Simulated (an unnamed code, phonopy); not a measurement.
## W (Tungsten): B_T against temperature, fitted and tested on a withheld row

System: W (Tungsten), 1 W in the cell, space group Im-3m. Cell as run: a = 2.732, b = 2.732, c = 2.732 Å, angles 109.5, 109.5, 109.5°, 1 atoms. From the study “W (Tungsten, Im-3m): a volume series of phonon spectra”.

Method: DFT PBEsol, scalar-relativistic, plane waves, PAW; PAW set soft_1 (unnamed code). Settings shared by all rows: cutoff 420 eV.

Phonopy-qha, vinet fit of F(V) at each temperature; no electronic free energy.

Results; the value marked ? is withheld:

| temperature (K) | B_T (GPa) |
| --- | --- |
| 100 | 323.44 |
| 150 | 322.35 |
| 200 | 321.18 |
| 250 | 319.97 |
| 300 | 318.75 |
| 350 | 317.52 |
| 400 | 316.29 |
| 450 | 315.05 |
| 500 | 313.81 |
| 550 | 312.56 |
| 600 | 311.31 |
| 650 | 310.06 |
| 700 | 308.81 |
| 750 | 307.56 |
| 800 | 306.31 |
| 850 | 305.05 |
| 900 | ? |
| 950 | 302.54 |
| 1000 | 301.28 |
| 1050 | 300.02 |
| 1100 | 298.76 |
| 1150 | 297.49 |
| 1200 | 296.23 |
| 1250 | 294.97 |

Q: Fit the rows given and predict the B_T at temperature = 900 K.

**Law.** Once most modes are excited, both the growth of the volume and the vibrations' own part of the curvature go almost in proportion to T, so B_T is close to a straight line. Only rows from 300 K up are used. In symbols, B_T = c0 + c1 τ, τ = T/100 K, with B_T in GPa.

**Fit.** Least squares on 19 rows: the means are 7.68421 for τ and 307.072 for the value; the sums about the means are Sxx = 164.605 and Sxy = -412.397. So c1 = Sxy/Sxx = -2.5054 and c0 = 307.072 − c1 × 7.68421 = 326.324.

| temperature (K) | τ | computed | fit | computed − fit |
| --- | --- | --- | --- | --- |
| 300 | 3 | 318.75 | 318.808 | -0.058 |
| 350 | 3.5 | 317.52 | 317.555 | -0.035 |
| 400 | 4 | 316.29 | 316.302 | -0.012 |
| 450 | 4.5 | 315.05 | 315.050 | 0.000 |
| 500 | 5 | 313.81 | 313.797 | 0.013 |
| 550 | 5.5 | 312.56 | 312.544 | 0.016 |
| 600 | 6 | 311.31 | 311.292 | 0.018 |
| 650 | 6.5 | 310.06 | 310.039 | 0.021 |
| 700 | 7 | 308.81 | 308.786 | 0.024 |
| 750 | 7.5 | 307.56 | 307.534 | 0.026 |
| 800 | 8 | 306.31 | 306.281 | 0.029 |
| 850 | 8.5 | 305.05 | 305.028 | 0.022 |
| 950 | 9.5 | 302.54 | 302.523 | 0.017 |
| 1000 | 10 | 301.28 | 301.270 | 0.010 |
| 1050 | 10.5 | 300.02 | 300.017 | 0.003 |
| 1100 | 11 | 298.76 | 298.765 | -0.005 |
| 1150 | 11.5 | 297.49 | 297.512 | -0.022 |
| 1200 | 12 | 296.23 | 296.259 | -0.029 |
| 1250 | 12.5 | 294.97 | 295.007 | -0.036 |

The modulus falls by 2.51 GPa for each 100 K, 0.79 % of its value at 300 K.

**Prediction.** At temperature = 900 K, τ = 9, so the law predicts 303.775 GPa. The computed value is 303.80 GPa, 0.025 above the prediction (under 0.1 % of it). The row lies between fitted rows, so this is an interpolation. The miss is about equal to the rms residual of the fit, 0.025.

Measured cost of this study's runs, whether or not they are used above (unnamed code, PBEsol, W, 1 atom, cutoff 420 eV), all on 8 threads of Arm Neoverse V1, shared host:

| run | k-mesh | q-mesh | runs | wall time |
| --- | --- | --- | --- | --- |
| SCF | 8×8×8 | – | 1 | 0.31 s |
| cell relaxation | 18×18×18 | – | 1 | 2 s |
| cell relaxation | 20×20×20 | – | 1 | 1.9 s |
| DFPT phonons | 20×20×20 | 4×4×4 | 6 | 72 to 75 s each |
| SCF | 20×20×20 | – | 5 | 0.64 to 0.65 s each |

[Hosts, paths, dates, database ids (printed as entryN), source tags and the programs' standing remarks are cut or masked in the printed files.]

[A step with changed settings may run another functional than the one named; its input shows which.]

[Pressures of single members of a volume series are the stress at the run's cutoff; with an incomplete basis they can lie off −dE/dV of the same runs, and they are not shown converged.]
